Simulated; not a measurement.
Entries from a set of simulations; values are calculated unless marked as measured.

```cif
data_fese2
_symmetry_space_group_name_H-M 'Pnnm'
_symmetry_Int_Tables_number 58
_cell_length_a 4.7214
_cell_length_b 5.6887
_cell_length_c 3.5464
_cell_angle_alpha 90.000
_cell_angle_beta 90.000
_cell_angle_gamma 90.000
_cell_volume 95.25
loop_
_atom_site_label
_atom_site_type_symbol
_atom_site_symmetry_multiplicity
_atom_site_Wyckoff_symbol
_atom_site_fract_x
_atom_site_fract_y
_atom_site_fract_z
_atom_site_occupancy
Fe1 Fe 2 a 0.00000 0.00000 0.00000 1
Se1 Se 4 g 0.21882 0.36669 0.00000 1
_calc_subject 'FeSe2 (Pnnm): relaxation for a chemical potential'
_calc_method 'plane-wave PAW DFT, PBEsol; relaxation of a reference phase for chemical potentials; PAW set soft_1'
_calc_program 'unnamed code'
_calc_settings 'cutoff 420 eV, 6×5×8 k-mesh, smearing width 0.01 eV, PAW set soft 1'
_calc_cost '1 run, 48 s in all on 4 threads of Arm Neoverse N1, shared host (the runs of this entry)'
_calc_notes 'This run has no spin polarisation, although Fe can carry a moment.'
_calc_formation_energy_from_fe_bcc_and_se_trigonal_grey_selenium '-0.467 eV/atom'
_calc_volume_per_atom_start_and_end '16.42 and 15.88 Å³'
_calc_cell_vectors_at_the_end_lengths '4.721, 5.689, 3.546 Å'
```

[Logs are printed without paths, hosts, clocks, repeated set-up lines and the standing remarks that a program may print on its own settings, such as how far it seeks lower states.]

[Hosts, paths, dates, database ids (printed as entryN), source tags and the programs' standing remarks are cut or masked in the printed files.]
